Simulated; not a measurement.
# Bands by layer and vacuum level of the (111) face of CsCl-type RuSi (slab Ru8Si9), part 3 of 4

Wanted: the bands by layer, the work function or ionisation potential, and valence spectra of the (111) face of CsCl-type RuSi (slab Ru8Si9).

DFT, PBEsol, plane-wave PAW, default files, scalar-relativistic (the session's first sound run).

So far, work function, upper face (eV): step 3 (relaxation) 5.04.

### Step 4. Bands by layer (continued)

Shapes are the site's partial DOS without matrix elements, which overweights lines from ligand s bands. Table of intensity by emission energy less the core level's binding energy, zero at the Fermi level; read off at these points; values in % of the unpolarised maximum:

```
emission energy less the core level's binding energy (eV)  Si K-beta  Si K-beta, E along x  Si K-beta, E along y  Si K-beta, E along z  Si L2,3  Ru L-beta2
                                                    -14.0       1.10                  1.11                  1.11                  1.10    0.772        2.32
                                                    -13.0       1.89                  1.86                  1.86                  1.94     2.53        3.02
                                                    -12.0       4.64                  4.51                  4.51                  4.88     11.9        4.19
                                                    -11.0       10.2                  10.0                  10.0                  10.5     24.9        6.38
                                                    -10.0       17.8                  18.0                  18.0                  17.4     49.5        10.5
                                                     -9.0       22.6                  23.2                  23.2                  21.5     90.3        15.7
                                                     -8.0       25.8                  26.8                  26.8                  23.7     50.5        19.2
                                                     -7.0       36.0                  36.7                  36.7                  34.5     12.7        25.6
                                                     -6.0       84.4                  88.1                  88.1                  77.2     9.54        39.7
                                                     -5.6       99.4                   103                   103                  92.0     10.8        46.5
                                                     -5.0       91.2                  94.9                  94.9                  83.9     7.24        56.7
                                                     -4.0       73.9                  74.6                  74.6                  72.6     7.64        71.1
                                                     -3.0       60.9                  56.0                  56.0                  70.6     9.69        90.3
                                                     -2.5       70.0                  66.6                  66.6                  76.7     8.08        98.3
                                                     -2.0       65.9                  64.4                  64.4                  68.7     8.50        99.5
                                                     -1.0       55.6                  57.9                  57.9                  51.0     10.9        77.6
                                                      0.0       23.2                  25.5                  25.5                  16.2     6.25        41.3
                                                      1.0       4.34                  4.55                  4.55                  3.74    0.178        19.5
```

Window up to 2.8 eV. Shell moments, by row:

```csv
element,shell,occupied states an atom,centre of occupied part (eV),rms width of occupied part (eV),centre up to the window's top (eV),rms width up to the window's top (eV)
Si,3s,1.209,-8.05,2.894,-6.254,4.594
Si,3p,2.462,-4.544,2.584,-2.976,3.52
Ru,5s,0.5437,-7.387,3.836,-6.584,4.456
Ru,5p*,0.2499,-3.491,2.835,-1.87,3.369
Ru,4d,7.574,-3.241,2.111,-2.527,2.584
```

Recipe: projected DOS times atomic cross section and asymmetry factor (linear light, 54.7° from the polarisation), occupied states only, Fermi edge at 300 K, a Lorentzian width of 0.2 eV growing by 0.03 eV per eV of binding energy, and a resolution of 0.35 eV. Each atom is damped by exp[−depth/(λ cos θ)], θ = 0° from the normal, λ from the universal curve. Curves are cut 10 eV under the photon energy, above any shell that the free atom's threshold puts out of reach, or at the lower edge of the window: 11.2 eV at 21.2 eV, 14.6 eV at 40.8 eV, 14.6 eV at 400 eV, 14.6 eV at 1486.7 eV and 14.6 eV at 5414.7 eV. A star in tables and legends marks shells that hold the states left over by the projection (1.5 % of the filled ones), a stand-in for orbitals that the files don't project on. Matrix elements of the solid and inelastic losses aren't modelled, nor non-dipole terms, which matter above 3 keV.

How the area divides among the shells (%):

```csv
shell,21.2 eV,40.8 eV,400 eV,1486.7 eV,5414.7 eV
Si 3s,0.6,1.6,5.1,7.0,15.7
Si 3p,1.5,2.2,5.0,2.3,1.6
Ru 5s,0.0,0.1,0.5,1.2,5.9
Ru 4d,97.7,96.1,89.3,89.2,76.2
```

Regions along c: top from 17.0 to 23.9 Å, middle from 10.4 to 16.1 Å.

States with weight above 0.08 nearest the zero at K of the zone, within the window kept, -8.0 to 3.1 eV (levels that the program groups as degenerate share a row):

```csv
E (eV),"weight, total","weight, top","weight, middle"
-1.63,2.00,0.26,1.23
-1.55,1.00,0.19,0.43
-1.48,1.00,0.12,0.60
-1.46,2.00,0.74,0.35
-0.29,2.00,0.89,0.12
0.80,2.00,0.93,0.12
1.25,1.00,0.04,0.90
1.33,2.00,0.11,1.48
1.63,2.00,0.42,0.80
1.66,1.00,0.41,0.04
```

States with weight above 0.08 nearest the zero at Γ of the zone, within the window kept, -8.0 to 3.1 eV (levels that the program groups as degenerate share a row):

```csv
E (eV),"weight, total","weight, top","weight, middle"
-1.49,1.00,0.28,0.30
-1.22,2.00,0.61,0.66
-1.16,2.00,0.47,0.63
-0.91,1.00,0.14,0.58
-0.77,2.00,0.27,1.24
-0.45,1.00,0.27,0.32
-0.24,2.00,0.56,0.60
-0.11,1.00,0.31,0.25
0.62,2.00,0.35,1.05
0.75,1.00,0.35,0.24
```

The largest force component on a free atom is 0.012 eV/Å, so the atoms are at rest for these settings too. At the Fermi level the DOS is 3.66 states/eV a cell, and on the broadened curves Ru 4d holds 50 % of the total there.

### Step 5. With spin–orbit coupling

This step: DFT, PBEsol, plane-wave PAW, default files, with spin-orbit coupling.

Spin–orbit coupling splits and shifts levels of heavy atoms, so the bands are solved again with spinors.

Input file input.yaml:

```yaml
crystal:
  lattice:
    - [4.1240222094, 0.0, 0.0]
    - [2.0620111047, 3.5715079991, 0.0]
    - [0.0, 0.0, 26.4690001344]
  atoms:
    - { symbol: Si, position: [0.3333333333, 0.3333333333, 0.7508743553] }
    - { symbol: Ru, position: [0.6666666667, 0.6666666667, 0.7192866005] }
    - { symbol: Si, position: [0.0, 0.0, 0.6971132505] }
    - { symbol: Ru, position: [0.3333333333, 0.3333333333, 0.6573431724] }
    - { symbol: Si, position: [0.6666666667, 0.6666666667, 0.6281217723] }
    - { symbol: Ru, position: [0.0, 0.0, 0.595411142] }
    - { symbol: Si, position: [0.3333333333, 0.3333333333, 0.563607428] }
    - { symbol: Ru, position: [0.6666666667, 0.6666666667, 0.531803714] }
    - { symbol: Si, position: [0.0, 0.0, 0.5] }
    - { symbol: Ru, position: [0.3333333333, 0.3333333333, 0.468196286] }
    - { symbol: Si, position: [0.6666666667, 0.6666666667, 0.436392572] }
    - { symbol: Ru, position: [0.0, 0.0, 0.404588858] }
    - { symbol: Si, position: [0.3333333333, 0.3333333333, 0.3718782277] }
    - { symbol: Ru, position: [0.6666666667, 0.6666666667, 0.3426568276] }
    - { symbol: Si, position: [0.0, 0.0, 0.3028867495] }
    - { symbol: Ru, position: [0.3333333333, 0.3333333333, 0.2807133995] }
    - { symbol: Si, position: [0.6666666667, 0.6666666667, 0.2491256447] }
kpoints:
  mp_grid: { grid: [12, 12, 1] }
  band_path:
    path:
      - [0.6666666666667, 0.3333333333333, 0.0]
      - [0.0, 0.0, 0.0]
      - [0.5, 0.0, 0.0]
      - [0.6666666666667, 0.3333333333333, 0.0]
    npoints: 20
scf:
  occupations: { method: fermi_dirac, width: 0.05 }
  n_extra_bands: 28
hamiltonian:
  xc: pbesol
  pseudopotentials: { kind: paw_fr }
output:
  forces: true
  write_potential: true
  volumetric_format: []
  fatbands: true
magnetization:
  noncollinear: true
  spin_orbit: true
```

Launch:

```console
$ dft run input.yaml --threads 4 --pin off --max-ram 14336MiB --backend cpu --events-out ev --progress --plain --runs-dir out
```

Numbers of over 12 decimals in the logs are rounded to 6 here.

Output:

```text
[...]
non-collinear run that drives no moment, with spin-orbit: no starting moment large enough to seed its density (crystal.atoms[].spin), no starting occupations that ask for one, no magnetisation constraint and no magnetic field, so the semilocal B_xc is pinned to zero
Crystal: 17 atoms, lattice volume = 389.861 Å³
Basis set: ecut = 420 eV, 7541 PW (Γ), exchange–correlation on 60×60×360 points (8 copies of the dense FFT grid, shifted against one another)
Bands: 192, of which v1, the nominal top of the filled ones, is band 164 counted from 1 (163 counted from 0)
Symmetry: 12 space group operations + 12 with time reversal
[...]
k-points: 19 of 144
Projection manifold: j_resolved (fully-relativistic pseudo-atomic orbitals)
[...]
SCF iter   1: F=—  HF=-52152.660625 eV  |F-HF|=—  |Δ(HF+E_count)|=         —  Δρ=7.65e-2  dr2=2.79e1  dr2_m=0.00e0 (ungated)  ethr=3.10e-3  |M|=0.00e0 ∫|m|=0.00e0 μB  |m|>n=0.0e0 m-floor=0.0e0 τ_xc=0.0e0  β_m=1.00  ⟨swp⟩=9.6  Hψ=11010  notcnv=0  defer=96
[...]
spin=Noncollinear: LDOS preconditioning applied to the charge; magnetization (m_x, m_y, m_z) channels mix plain (no charge-response kernel on spin).
SCF iter   2: F=—  HF=-52154.570922 eV  |F-HF|=—  |Δ(HF+E_count)|=    1.91e0  Δρ=9.00e-2  dr2=3.83e1  dr2_m=0.00e0 (ungated)  ethr=3.10e-3  |M|=0.00e0 ∫|m|=0.00e0 μB  |m|>n=0.0e0 m-floor=0.0e0 τ_xc=0.0e0  β_m=0.67  ⟨swp⟩=4.3  Hψ=4746  notcnv=0  defer=298
[...]
SCF iter  10: F=-52146.274502 eV  HF=-52146.274502 eV  |F-HF|=3.84e-8  |Δ(HF+E_count)|=   1.79e-7  Δρ=3.48e-6  dr2=4.17e-8  dr2_m=0.00e0 (ungated)  ethr=6.10e-11  |M|=0.00e0 ∫|m|=0.00e0 μB  |m|>n=0.0e0 m-floor=0.0e0 τ_xc=0.0e0  ⟨swp⟩=25.6  Hψ=18422  notcnv=0
SCF 1 converged in 10 iterations: F = -52146.274502 eV  dr2 = 4.17e-8
[...]
SCF converged after 10 iterations
Magnetization: |M| = 0.0000 μB,  M = (+0.0000, +0.0000, +0.0000) μB
Absolute magnetization: 0.0000 μB (∫|m|)
  site 0: m = (+0.0000, +0.0000, +0.0000) μB, |m| = 0.0000 μB  (R = 1.02 Å)
  site 1: m = (+0.0000, +0.0000, +0.0000) μB, |m| = 0.0000 μB  (R = 1.00 Å)
  site 2: m = (+0.0000, +0.0000, +0.0000) μB, |m| = 0.0000 μB  (R = 1.01 Å)
  site 3: m = (+0.0000, +0.0000, +0.0000) μB, |m| = 0.0000 μB  (R = 1.02 Å)
  site 4: m = (+0.0000, +0.0000, +0.0000) μB, |m| = 0.0000 μB  (R = 1.00 Å)
  site 5: m = (+0.0000, +0.0000, +0.0000) μB, |m| = 0.0000 μB  (R = 1.04 Å)
  site 6: m = (+0.0000, +0.0000, +0.0000) μB, |m| = 0.0000 μB  (R = 1.02 Å)
  site 7: m = (+0.0000, +0.0000, +0.0000) μB, |m| = 0.0000 μB  (R = 1.04 Å)
  site 8: m = (+0.0000, +0.0000, +0.0000) μB, |m| = 0.0000 μB  (R = 1.04 Å)
  site 9: m = (+0.0000, +0.0000, +0.0000) μB, |m| = 0.0000 μB  (R = 1.04 Å)
  site 10: m = (+0.0000, +0.0000, +0.0000) μB, |m| = 0.0000 μB  (R = 1.02 Å)
  site 11: m = (+0.0000, +0.0000, +0.0000) μB, |m| = 0.0000 μB  (R = 1.04 Å)
  site 12: m = (+0.0000, +0.0000, +0.0000) μB, |m| = 0.0000 μB  (R = 1.00 Å)
  site 13: m = (+0.0000, +0.0000, +0.0000) μB, |m| = 0.0000 μB  (R = 1.02 Å)
  site 14: m = (+0.0000, +0.0000, +0.0000) μB, |m| = 0.0000 μB  (R = 1.01 Å)
  site 15: m = (+0.0000, +0.0000, +0.0000) μB, |m| = 0.0000 μB  (R = 1.00 Å)
  site 16: m = (+0.0000, +0.0000, +0.0000) μB, |m| = 0.0000 μB  (R = 1.02 Å)
Free energy (F): -52146.274502 eV
[...]
Internal energy: -52146.243951 eV  (E = F + TS)
E sigma→0 (E₀):  -52146.259226 eV
Entropy (-TS):   -0.030551 eV (-1.797 meV/atom)
Fermi energy:    7.895525 eV
[...]
--- Forces (eV/Å), atoms counted from 1 ---
  atom   1  Si    -0.00000000     0.00000000    -0.00599732
  atom   2  Ru    -0.00000000     0.00000000    -0.00055353
  atom   3  Si     0.00000000     0.00000000     0.00487022
  atom   4  Ru    -0.00000000     0.00000000     0.00624746
  atom   5  Si    -0.00000000    -0.00000000     0.00302575
  atom   6  Ru     0.00000000    -0.00000000    -0.29912569
  atom   7  Si     0.00000000    -0.00000000    -0.01897723
  atom   8  Ru     0.00000000    -0.00000000    -0.15976708
  atom   9  Si    -0.00000000    -0.00000000     0.00000000
  atom  10  Ru     0.00000000     0.00000000     0.15976708
  atom  11  Si     0.00000000     0.00000000     0.01897723
  atom  12  Ru     0.00000000     0.00000000     0.29912569
  atom  13  Si    -0.00000000     0.00000000    -0.00302575
  atom  14  Ru    -0.00000000    -0.00000000    -0.00624746
  atom  15  Si     0.00000000    -0.00000000    -0.00487022
  atom  16  Ru    -0.00000000    -0.00000000     0.00055353
  atom  17  Si     0.00000000    -0.00000000     0.00599732
  max |Σ_I F_I| component: 2.78e-17 eV/Å
--- Band table (eV; the first three rows and the last of 19) ---
  k-point 0: bands = [... 160 lower, 8.4802, 8.4802, 8.5384, 8.5384, 8.6416, 8.6416, 9.4368, 9.4368, ... 24 higher]
  k-point 1: bands = [... 160 lower, 8.2179, 8.2179, 8.4654, 8.4654, 8.7938, 8.7938, 9.5918, 9.5918, ... 24 higher]
  k-point 2: bands = [... 160 lower, 8.2901, 8.2901, 8.3607, 8.3607, 8.7297, 8.7297, 9.0702, 9.0702, ... 24 higher]
  k-point 18: bands = [... 160 lower, 6.4792, 6.4792, 7.5780, 7.5780, 7.6322, 7.6322, 8.6613, 8.6613, ... 24 higher]
```

Wall time 24 min (4 threads of Arm Neoverse V1, shared host); peak memory 6.4 GiB.

This step gave:

```yaml
free_energy: -52146.2745 eV
energy_at_zero_smearing: -52146.2592 eV
smearing_term_ts: 0.03055 eV
fermi_energy: 7.896 eV
work_function_upper_face: 5.042 eV
work_function_lower_face: 5.042 eV
```

The electronic bands at the labelled points (eV, zero at the Fermi level; # counts the bands kept):

| point | #53 | #54 | #55 | #56 | #57 | #58 | #59 | #60 |
| --- | --- | --- | --- | --- | --- | --- | --- | --- |
| K | -1.47 | -1.47 | -1.42 | -1.42 | -0.32 | -0.32 | -0.26 | -0.26 |
| halfway | -0.50 | -0.50 | -0.44 | -0.44 | 0.10 | 0.10 | 0.33 | 0.33 |
| Γ | -0.11 | -0.11 | 0.58 | 0.58 | 0.64 | 0.64 | 0.75 | 0.75 |
| halfway | -0.19 | -0.19 | -0.14 | -0.14 | 0.07 | 0.07 | 0.33 | 0.33 |
| M | -1.17 | -1.17 | -1.05 | -1.05 | -0.66 | -0.66 | -0.37 | -0.37 |
| halfway | -1.03 | -1.03 | -0.79 | -0.79 | -0.63 | -0.63 | -0.53 | -0.53 |
| K | -1.47 | -1.47 | -1.42 | -1.42 | -0.32 | -0.32 | -0.26 | -0.26 |

The two runs compared:

```csv
quantity,this run,base run,difference
"work function, upper face (eV)",5.0415,5.0428,-0.00130
"work function, lower face (eV)",5.0415,5.0428,-0.00130
```

Of the bands kept, 8 cross the Fermi level on this path (spinor bands, one electron each).

[end of part 3 of 4]

[Logs are printed without paths, hosts, clocks, repeated set-up lines and the standing remarks that a program may print on its own settings, such as how far it seeks lower states.]

[Hosts, paths, dates, database ids (printed as entryN), source tags and the programs' standing remarks are cut or masked in the printed files.]

[Maps of the electrostatic potential energy from the program leave out the sawtooth potential of an applied field or a dipole correction, so their vacuum need not be flat; work functions include it.]
